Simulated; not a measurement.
## Ge (P4_32_12): a band-gap study from LDA to G0W0 at the band limit

Aim: a best estimate of the quasiparticle gap of Ge (P4_32_12), with each correction and its cost laid out.

Method: density functionals, hybrids, G0W0, plane waves, PAW.

**Experimental background.**

- Gap 0.74 ± 0.02 eV: direct optical transition from Tauc plot; diffuse reflectance, Kubelka-Munk Tauc analysis; powder (“Properties of the exotic metastable ST12 germanium allotrope”, 2017, pmc:5216117).

- Gap 0.63 ± 0.01 eV: thermal gap from intrinsic conductivity, 250-350 K; four-probe electrical conductivity, Arrhenius fit; bulk crystal (polished polycrystalline bulk sample) (“Properties of the exotic metastable ST12 germanium allotrope”, 2017, pmc:5216117).

- Gap 0.59 ± 0.02 eV: fundamental indirect gap from Tauc plot; diffuse reflectance, Kubelka-Munk Tauc analysis; powder (“Properties of the exotic metastable ST12 germanium allotrope”, 2017, pmc:5216117).

Report form: the programs' logs are mostly left out.

This is not the structure that Ge takes at ambient pressure and room temperature (diamond type); it is a model or a phase of other conditions.

In doubt: the program warns that the response may not be converged on this k-mesh (step 8), which bears on dielectric and field responses.

### 1. The starting structure

Symmetry: P4_32_12, No. 96, tetragonal system. Conventional cell: a = 5.930 Å, b = 5.930 Å, c = 6.980 Å, α = 90.00°, β = 90.00°, γ = 90.00°. Nearest to Ge lie 4 Ge at 2.44 to 2.55 Å. Nearest to Ge lie 4 Ge at 2.44 to 2.55 Å.

The start is a cell from the Crystallography Open Database. This is not the form that Ge usually takes at ambient conditions.

### 2. Relaxing the structure

A relaxation at this level of theory: leftover forces would pass straight into the levels.

This step: DFT, LDA, plane waves, PAW; PAW set soft_1.

The input, input.yaml:

```yaml
crystal:
  lattice:
    - [5.93, 0.0, 0.0]
    - [0.0, 5.93, 0.0]
    - [0.0, 0.0, 6.98]
  atoms:
    - { symbol: Ge, position: [0.075, 0.075, 0.0] }
    - { symbol: Ge, position: [0.425, 0.575, 0.75] }
    - { symbol: Ge, position: [0.925, 0.925, 0.5] }
    - { symbol: Ge, position: [0.575, 0.425, 0.25] }
    - { symbol: Ge, position: [0.1667, 0.375, 0.25] }
    - { symbol: Ge, position: [0.125, 0.6667, 0.0] }
    - { symbol: Ge, position: [0.8333, 0.625, 0.75] }
    - { symbol: Ge, position: [0.875, 0.3333, 0.5] }
    - { symbol: Ge, position: [0.6667, 0.125, 0.0] }
    - { symbol: Ge, position: [0.625, 0.8333, 0.25] }
    - { symbol: Ge, position: [0.3333, 0.875, 0.5] }
    - { symbol: Ge, position: [0.375, 0.1667, 0.75] }
kpoints:
  mp_grid: { grid: [4, 4, 4] }
hamiltonian:
  xc: lda
  pseudopotentials: { kind: paw, paw: { folder: soft_1 }, xc_functional: pbe }
scf:
  occupations: { method: fermi_dirac, width: 0.02 }
relax:
  f_tol: 0.02
  max_steps: 60
```

On the command line:

```console
> dft run input.yaml --threads 3 --pin off --max-ram 92160MiB --backend cuda --events-out ev --progress --plain --runs-dir out --devices 1 --max-vram 13GiB
```

Elapsed: 14 s, on 1 × NVIDIA H100 80GB HBM3 (shared by 6 runs) with 3 threads of AMD EPYC 7R13 (Zen 3), shared host; peak memory 0.95 GiB; 8 s of CPU time.

Relaxation path:

| step | energy less that of the first step (eV) | largest force component (eV/Å) |
| --- | --- | --- |
| 1 | 0.0000 | 0.6357 |
| 2 | -0.1899 | 0.0641 |
| 3 | -0.1956 | 0.0092 |

Forces are held to the 8 operations that the run works with; a distortion that breaks them can't arise in this run.

The atoms that moved most (Å):

| atom | dx | dy | dz | length |
| --- | --- | --- | --- | --- |
| Ge3 | -0.070 | -0.070 | 0.000 | 0.098 |
| Ge1 | 0.070 | 0.070 | 0.000 | 0.098 |
| Ge2 | -0.070 | 0.070 | 0.000 | 0.098 |
| Ge4 | 0.070 | -0.070 | 0.000 | 0.098 |
| Ge7 | -0.020 | 0.026 | 0.003 | 0.033 |
| Ge10 | 0.026 | -0.020 | -0.003 | 0.033 |
| Ge9 | 0.020 | 0.026 | -0.003 | 0.033 |
| Ge6 | 0.026 | 0.020 | 0.003 | 0.033 |

### 3. LDA bands

Levels along a band path, at the cheap level, show where the edges lie and whether the meshes to come will hold them.

The input, input.yaml:

```yaml
crystal:
  lattice:
    - [5.93, 0.0, 0.0]
    - [0.0, 5.93, 0.0]
    - [0.0, 0.0, 6.98]
  atoms:
    - { symbol: Ge, position: [0.086737628, 0.086737628, 0.0] }
    - { symbol: Ge, position: [0.413262372, 0.586737628, 0.75] }
    - { symbol: Ge, position: [0.913262372, 0.913262372, 0.5] }
    - { symbol: Ge, position: [0.586737628, 0.413262372, 0.25] }
    - { symbol: Ge, position: [0.170106294, 0.3706958284, 0.2504897146] }
    - { symbol: Ge, position: [0.1293041716, 0.670106294, 0.0004897146] }
    - { symbol: Ge, position: [0.829893706, 0.6293041716, 0.7504897146] }
    - { symbol: Ge, position: [0.8706958284, 0.329893706, 0.5004897146] }
    - { symbol: Ge, position: [0.670106294, 0.1293041716, -0.0004897146] }
    - { symbol: Ge, position: [0.6293041716, 0.829893706, 0.2495102854] }
    - { symbol: Ge, position: [0.329893706, 0.8706958284, 0.4995102854] }
    - { symbol: Ge, position: [0.3706958284, 0.170106294, 0.7495102854] }
kpoints:
  mp_grid: { grid: [4, 4, 4] }
  band_path:
    path:
      - [[0.0, 0.0, 0.0], [0.0, 0.5, 0.0], [0.5, 0.5, 0.0], [0.0, 0.0, 0.0], [0.0, 0.0, 0.5], [0.0, 0.5, 0.5], [0.5, 0.5, 0.5], [0.0, 0.0, 0.5]]
      - [[0.0, 0.5, 0.0], [0.0, 0.5, 0.5]]
      - [[0.5, 0.5, 0.0], [0.5, 0.5, 0.5]]
    npoints: 10
hamiltonian:
  xc: lda
  pseudopotentials: { kind: paw, paw: { folder: soft_1 }, xc_functional: pbe }
scf:
  occupations: { method: fermi_dirac, width: 0.02 }
  n_extra_bands: 8
output:
  eigenvalues: true
  forces: true
  stress: true
  write_density: true
  write_potential: true
  elf: true
  volumetric_format: npy
```

The job ended after 13 s (1 × NVIDIA H100 80GB HBM3 (shared by 6 runs) with 3 threads; peak memory 1.1 GiB).

This step gave:

```yaml
pressure: -1.643 GPa
filled_bands: 84
gap: 0.4007 eV
valence_top_at: k = (0.350, 0.350, 0.000)
conduction_bottom_at: k = (0.350, 0.350, 0.000)
least_direct_gap: 0.4007 eV
```

The gap is direct, at (0.350, 0.350, 0.000).

The electronic bands at the labelled points (eV, zero at the top of the highest nominally filled band):

| point | band 81 | band 82 | band 83 | band 84 | band 85 | band 86 | band 87 | band 88 |
| --- | --- | --- | --- | --- | --- | --- | --- | --- |
| Γ | -1.02 | -0.97 | -0.97 | -0.18 | 1.45 | 1.66 | 1.66 | 2.57 |
| halfway | -1.57 | -1.23 | -0.78 | -0.29 | 1.48 | 2.17 | 2.48 | 2.73 |
| X | -0.58 | -0.58 | -0.10 | -0.10 | 1.22 | 1.22 | 2.19 | 2.19 |
| halfway | -0.54 | -0.54 | -0.20 | -0.20 | 1.06 | 1.06 | 1.46 | 1.46 |
| M | -0.38 | -0.38 | -0.08 | -0.08 | 1.13 | 1.13 | 1.55 | 1.55 |
| halfway | -0.98 | -0.60 | -0.59 | -0.11 | 1.02 | 1.72 | 1.96 | 2.10 |
| Γ | -1.02 | -0.97 | -0.97 | -0.18 | 1.45 | 1.66 | 1.66 | 2.57 |
| halfway | -1.40 | -1.03 | -0.91 | -0.85 | 1.92 | 2.04 | 2.18 | 2.45 |
| Z | -1.15 | -1.15 | -0.74 | -0.74 | 0.85 | 0.85 | 1.61 | 1.61 |
| halfway | -1.19 | -1.19 | -0.52 | -0.52 | 1.20 | 1.20 | 1.81 | 1.81 |
| R | -0.80 | -0.80 | -0.55 | -0.55 | 0.77 | 0.77 | 1.31 | 1.31 |
| halfway | -1.20 | -1.20 | -0.74 | -0.74 | 1.23 | 1.23 | 1.93 | 1.93 |
| A | -1.03 | -1.03 | -1.03 | -1.03 | 1.24 | 1.24 | 1.24 | 1.24 |
| halfway | -1.25 | -1.25 | -0.60 | -0.60 | 1.80 | 1.80 | 2.31 | 2.31 |
| Z | -1.15 | -1.15 | -0.74 | -0.74 | 0.85 | 0.85 | 1.61 | 1.61 |
| jump to X | -0.58 | -0.58 | -0.10 | -0.10 | 1.22 | 1.22 | 2.19 | 2.19 |
| halfway | -1.21 | -1.21 | -0.42 | -0.42 | 1.42 | 1.42 | 1.73 | 1.73 |
| R | -0.80 | -0.80 | -0.55 | -0.55 | 0.77 | 0.77 | 1.31 | 1.31 |
| jump to M | -0.38 | -0.38 | -0.08 | -0.08 | 1.13 | 1.13 | 1.55 | 1.55 |
| halfway | -1.05 | -1.05 | -0.65 | -0.65 | 1.43 | 1.43 | 1.55 | 1.55 |
| A | -1.03 | -1.03 | -1.03 | -1.03 | 1.24 | 1.24 | 1.24 | 1.24 |

Valence density in the ab plane at fractional z = 0.000, with atoms of Ge within 0.2 Å of it. It is the smooth field of the valence electrons, not physical close to the nuclei.

Values in e/Å³, 16 rows by 16 columns, each cell a mean:
```
 1  1  1  0  0  0  0  0  0  0  0  0  0  0  0  0
 0  0  0  0  0  0  0  0  0  0  0  0  0  0  0  0
 0  1  1  0  0  0  0  0  0  0  0  0  0  0  0  0
 1  3  4  2  0  0  0  0  0  0  0  0  0  0  0  0
 1 15 27  8  1  0  0  0  0  0  0  0  0  0  0  0
 1 15 29  8  1  0  0  0  0  0  0  0  0  0  0  0
 1  3  4  2  0  0  0  0  0  0  0  0  0  0  0  0
 0  0  0  0  0  0  0  0  0  0  0  0  0  0  0  0
 0  0  0  0  0  0  0  0  0  0  0  0  0  0  0  0
 0  0  0  0  0  0  0  0  0  0  0  0  0  0  0  0
 0  0  0  0  0  0  0  0  0  0  0  0  0  0  0  0
 0  0  0  0  0  0  0  0  0  0  1  1  0  0  0  0
 1  2  1  0  0  0  0  0  0  2  8  8  2  0  0  0
 5 18  9  1  0  0  0  0  0  4 29 27  4  1  0  1
10 37 18  2  0  0  0  0  0  3 15 15  3  1  0  1
 3 10  5  1  0  0  0  0  0  1  1  1  1  0  0  1
```
Columns run along a (5.9 Å), rows up along b (5.9 Å). Atoms in or near the plane, at fractional coordinates: Ge at (0.09, 0.09), Ge at (0.13, 0.67), Ge at (0.67, 0.13).

Electrostatic potential energy in the ab plane at fractional z = 0.000, with atoms of Ge within 0.2 Å of it. With pseudopotentials it is smooth inside the atoms' cores, unlike the true potential.

Ten even steps from '_' (-14 eV) to '@' (13 eV), each cell a mean:
```
--..::**%%@@@@@@@@##****##%%%%##
##****%%@@@@@@@@@@@@@@@@@@@@@@%%
##==--++##@@@@@@@@@@@@@@@@@@@@%%
::______==%%@@@@@@@@@@@@@@@@@@##
__....__::##@@@@@@@@@@@@@@@@@@**
__..::__::##@@@@@@@@@@@@@@@@@@**
::______==%%@@@@@@@@@@@@@@@@@@##
##==--++##@@@@@@@@@@@@@@@@@@@@@@
@@%%%%%%@@@@@@@@@@@@@@@@@@@@@@@@
@@@@@@@@@@@@@@@@@@@@@@@@@@@@@@@@
@@%%%%@@@@@@@@@@@@%%####%%@@@@@@
##++**%%@@@@@@@@##==::::==##@@%%
..__..==%%@@@@%%++________++%%**
__..__..**%%@@%%--__::..__--**::
__::..__++%%@@%%==__....__==**..
______..##@@@@@@##::____::####--
```
Columns run along a (5.9 Å; values clipped at the 3rd and 97th percentile), rows up along b (5.9 Å). Atoms in or near the plane, at fractional coordinates: Ge at (0.09, 0.09), Ge at (0.13, 0.67), Ge at (0.67, 0.13).

### 4. LDA+SOC

The many-body steps leave out spin-orbit coupling, so its effect is taken from a two-component run, with twice the bands.

This step: DFT, LDA with spin-orbit coupling, plane waves, PAW; PAW set soft_1.

Changes to input.yaml since step 3:

```diff
@@ -22,12 +22,19 @@
     path:
-      - [[0.0, 0.0, 0.0], [0.0, 0.5, 0.0], [0.5, 0.5, 0.0], [0.0, 0.0, 0.0], [0.0, 0.0, 0.5], [0.0, 0.5, 0.5], [0.5, 0.5, 0.5], [0.0, 0.0, 0.5]]
-      - [[0.0, 0.5, 0.0], [0.0, 0.5, 0.5]]
-      - [[0.5, 0.5, 0.0], [0.5, 0.5, 0.5]]
-    npoints: 10
+      - [0.0, 0.0, 0.0]
+      - [0.0, 0.5, 0.0]
+      - [0.5, 0.5, 0.0]
+      - [0.0, 0.0, 0.5]
+      - [0.0, 0.5, 0.5]
+      - [0.5, 0.5, 0.5]
+      - [0.35, 0.35, 0.0]
+    npoints: 1
 hamiltonian:
   xc: lda
-  pseudopotentials: { kind: paw, paw: { folder: soft_1 }, xc_functional: pbe }
+  pseudopotentials: { kind: paw_fr, paw: { folder: soft_1 }, xc_functional: pbe }
 scf:
   occupations: { method: fermi_dirac, width: 0.02 }
-  n_extra_bands: 8
+  n_extra_bands: 16
+magnetization:
+  noncollinear: true
+  spin_orbit: true
 output:
@@ -36,5 +43 @@
   stress: true
-  write_density: true
-  write_potential: true
-  elf: true
-  volumetric_format: npy
```

Run time: 10 s. Hardware: 1 × NVIDIA H100 80GB HBM3 (shared by 6 runs) with 3 threads; peak memory 1.2 GiB; 14 s of CPU time.

This step gave:

- pressure: -1.660 GPa
- gap: 0.3541 eV
- valence top at: k = (0.350, 0.350, 0.000)
- conduction bottom at: k = (0.350, 0.350, 0.000)
- least direct gap: 0.3541 eV

The gap stands −0.05 eV against LDA.

### 5. r2SCAN

r2SCAN sits between gradient functionals and hybrids in what it does to gaps, at little more than semilocal cost.

This step: DFT, r2SCAN, plane waves, PAW; PAW set soft_1.

Changes to input.yaml since step 4:

```diff
@@ -31,10 +31,7 @@
 hamiltonian:
-  xc: lda
-  pseudopotentials: { kind: paw_fr, paw: { folder: soft_1 }, xc_functional: pbe }
+  xc: r2scan
+  pseudopotentials: { kind: paw, paw: { folder: soft_1 } }
 scf:
-  occupations: { method: fermi_dirac, width: 0.02 }
-  n_extra_bands: 16
-magnetization:
-  noncollinear: true
-  spin_orbit: true
+  occupations: { method: fixed }
+  n_extra_bands: 8
 output:
```

Wall time 13 s (1 × NVIDIA H100 80GB HBM3 (shared by 6 runs) with 3 threads); peak memory 1.2 GiB; 12 s of CPU time.

This step gave:

| Quantity | Value |
| --- | --- |
| pressure | 1.047 GPa |
| gap | 0.8038 eV |
| valence top at | k = (0.350, 0.350, 0.000) |
| conduction bottom at | k = (0.350, 0.350, 0.000) |
| least direct gap | 0.8038 eV |

The gap stands +0.40 eV against LDA.

### 6. HSE06

HSE06 mixes in a quarter of exact exchange at short range. Exchange couples all pairs of k points, which makes a full band path dear, so levels are read on the mesh and at chosen points.

This step: DFT, HSE06, plane waves, PAW; PAW set soft_1.

Changes to input.yaml since step 5:

```diff
@@ -19,3 +19,3 @@
 kpoints:
-  mp_grid: { grid: [4, 4, 4] }
+  mp_grid: { grid: [4, 4, 2] }
   band_path:
@@ -31,3 +31,3 @@
 hamiltonian:
-  xc: r2scan
+  xc: hse06
   pseudopotentials: { kind: paw, paw: { folder: soft_1 } }
@@ -38,3 +38,5 @@
   eigenvalues: true
-  forces: true
-  stress: true
+  write_density: true
+  write_potential: true
+  elf: true
+  volumetric_format: npy
```

Elapsed: 60 s, on 1 × NVIDIA H100 80GB HBM3 (shared by 6 runs) with 3 threads; peak memory 1.8 GiB; 1.7 min of CPU time.

Numbers from this step:

- gap: 1.029 eV
- valence top at: k = (0.350, 0.350, 0.000)
- conduction bottom at: k = (0.350, 0.350, 0.000)
- least direct gap: 1.029 eV

The gap stands +0.63 eV against LDA.

### 7. PBE0

PBE0 differs from HSE06 by long-range exchange, so the pair shows what that tail is worth.

This step: DFT, PBE0, plane waves, PAW; PAW set soft_1.

Changes to input.yaml since step 6:

```diff
@@ -31,3 +31,3 @@
 hamiltonian:
-  xc: hse06
+  xc: pbe0
   pseudopotentials: { kind: paw, paw: { folder: soft_1 } }
@@ -38,5 +38 @@
   eigenvalues: true
-  write_density: true
-  write_potential: true
-  elf: true
-  volumetric_format: npy
```

Elapsed: 56 s, on 1 × NVIDIA H100 80GB HBM3 (shared by 6 runs) with 3 threads; peak memory 1.8 GiB.

Numbers from this step:

- gap: 1.456 eV
- valence top at: k = (0.350, 0.350, 0.000)
- conduction bottom at: k = (0.350, 0.350, 0.000)
- least direct gap: 1.456 eV

The gap stands +1.06 eV against LDA.

### 8. Dielectric tensor

ε∞ sets how strongly the crystal screens. Perturbation theory gives it with local fields and without a sum over empty bands.

This step: dielectric response by perturbation theory, LDA, plane waves, PAW; PAW set soft_1.

Changes to input.yaml since step 7:

```diff
@@ -19,20 +19,8 @@
 kpoints:
-  mp_grid: { grid: [4, 4, 2] }
-  band_path:
-    path:
-      - [0.0, 0.0, 0.0]
-      - [0.0, 0.5, 0.0]
-      - [0.5, 0.5, 0.0]
-      - [0.0, 0.0, 0.5]
-      - [0.0, 0.5, 0.5]
-      - [0.5, 0.5, 0.5]
-      - [0.35, 0.35, 0.0]
-    npoints: 1
+  mp_grid: { grid: [4, 4, 4] }
 hamiltonian:
-  xc: pbe0
-  pseudopotentials: { kind: paw, paw: { folder: soft_1 } }
+  xc: lda
+  pseudopotentials: { kind: paw, paw: { folder: soft_1 }, xc_functional: pbe }
 scf:
   occupations: { method: fixed }
-  n_extra_bands: 8
-output:
-  eigenvalues: true
+dielectric: {}
```

Elapsed: 76 s, on 1 × NVIDIA H100 80GB HBM3 (shared by 6 runs) with 3 threads; peak memory 4.5 GiB.

Numbers from this step:

```yaml
stated_error_of_eps_infinity: 3
```

One over ε∞ averages 0.03, well under the quarter of exact exchange in PBE0, which by this rule of thumb may open the gap too far, though a start with so narrow a gap overstates ε∞.

High-frequency dielectric tensor:

```
38.81  0.00  0.00
 0.00 38.81  0.00
 0.00  0.00 30.15
```

### 9. G0W0, 2×2×2 mesh, 168 empty bands, screening to 45 eV, PAW set soft_1 files

Now the one-shot GW correction: screening in the RPA, then the self-energy of the levels asked for. This step takes PAW set soft_1 files.

This step: G0W0 on LDA, plane waves, PAW; PAW set soft_1.

Changes to input.yaml since step 8:

```diff
@@ -19,3 +19,3 @@
 kpoints:
-  mp_grid: { grid: [4, 4, 4] }
+  mp_grid: { grid: [2, 2, 2] }
 hamiltonian:
@@ -25,2 +25,7 @@
   occupations: { method: fixed }
-dielectric: {}
+gw:
+  n_empty_bands: 168
+  ecut_chi: 45
+  qp_bands: [v4, c4]
+  qp_kpoints: band_edges
+  screening: { model: contour_deformation }
```

Wall time 11 s (1 × NVIDIA H100 80GB HBM3 (shared by 6 runs) with 3 threads); peak memory 1.2 GiB; 9.1 s of CPU time.

This step gave:

| Quantity | Value |
| --- | --- |
| bands summed | 252 |
| RPA ε∞ on this mesh (eigenvalues) | 49.65, 49.65, 73.06 |
| plane waves in the screening matrix | 163 |
| G0W0 gap on the mesh | 1.109 eV |
| k of the valence top | 0, -0.5, 0 |
| k of the conduction bottom | 0, 0, -0.5 |
| starting gap on the mesh | 0.8400 eV |
| least direct G0W0 gap on the computed points | 1.598 eV |

The gap on the mesh goes from 0.84 eV to 1.11 eV, a correction of +0.27 eV, though a band edge has moved to another state. The start differs from the 0.40 eV found before because this mesh misses an edge.

### 10. G0W0, 2×2×2 mesh, 475 empty bands, screening to 90 eV, PAW set soft_1 files

Bands and screening cutoff are moved together, since each hides the error of the other.

Changes to input.yaml since step 9:

```diff
@@ -26,4 +26,4 @@
 gw:
-  n_empty_bands: 168
-  ecut_chi: 45
+  n_empty_bands: 475
+  ecut_chi: 90
   qp_bands: [v4, c4]
```

It took 15 s on 1 × NVIDIA H100 80GB HBM3 (shared by 6 runs) with 3 threads; peak memory 1.7 GiB.

This step gave:

* bands summed: 559
* RPA ε∞ on this mesh (eigenvalues): 48.54, 48.54, 71.57
* plane waves in the screening matrix: 495
* G0W0 gap on the mesh: 1.211 eV
* k of the valence top: 0, -0.5, 0
* k of the conduction bottom: 0, 0, -0.5
* starting gap on the mesh: 0.8400 eV
* least direct G0W0 gap on the computed points: 1.647 eV

Against the run with 2×2×2 mesh, 168 empty bands, screening to 45 eV, PAW set soft_1 files, the gap moves by +0.10 eV.

(Continued in part 2 of 2.)

[Paths, hosts, dates, memory and timing lines, banners, echoed tables and standing remarks are left out of the program output.]

[Logs are printed without paths, hosts, clocks, repeated set-up lines and the standing remarks that a program may print on its own settings, such as how far it seeks lower states.]

[Runs of the session that timed out or met a known fault of the program may be left out.]

[Cells called generated may have been cut or substituted from an entry of the Crystallography Open Database or the Materials Project.]

[Hosts, paths, dates, database ids (printed as entryN), source tags and the programs' standing remarks are cut or masked in the printed files.]
